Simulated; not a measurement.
Computed results, one entry a study. Some values are withheld and marked by numbers in brackets.

TiO2 (Anatase, I4_1/amd): phonons and vibrational spectra. The structure is tetragonal, space group I4_1/amd (No. 141). The conventional cell has a = 3.740 Å, b = 3.740 Å, c = 9.458 Å, α = 90.00°, β = 90.00°, γ = 90.00°. Ti has 6 O at 1.91 to 1.97 Å nearest. Nearest to O lie 3 Ti at 1.91 to 1.97 Å. Farther neighbours and most contacts between anions are not listed. The calculation used DFT LDA, scalar-relativistic, plane waves, PAW; PAW set soft_1, with cutoff 420 eV, 12×12×12 k-mesh, fixed occupations, PAW set soft 1 in one of its runs. The space group after relaxation (within 0.01 Å) is I4_1/amd. The volume per atom is 11.0 Å³, the gap on the k-mesh is 2.09 eV and the highest optical mode at the zone centre (no LO-TO term) is 638 cm⁻¹. The top of the zone-centre spectrum with the field is [1], the lowest optical zone-centre mode is 150 cm⁻¹ and the mean high-frequency dielectric constant is 6.67. The mean static dielectric constant is 44.3. The largest Born charge (third of the trace) is 6.28 e and the imaginary modes at Γ (the only wavevector solved) are none. It took 3 runs, 21 min in all on 4 threads of Arm Neoverse V1, shared host (the runs of this entry). The PAW files were made for PBE and serve the other functionals too. These are harmonic frequencies at zero temperature: anharmonic shifts, linewidths and thermal expansion are left out.

**Question.** What are the withheld values?

[1] top of the zone-centre spectrum with the field (TiO2 (Anatase, I4_1/amd)): 865 cm⁻¹. With the macroscopic field of the longitudinal modes the top of the zone-centre spectrum lies at 865 cm⁻¹, against 638 cm⁻¹ without it.

[Hosts, paths, dates, database ids (printed as entryN), source tags and the programs' standing remarks are cut or masked in the printed files.]
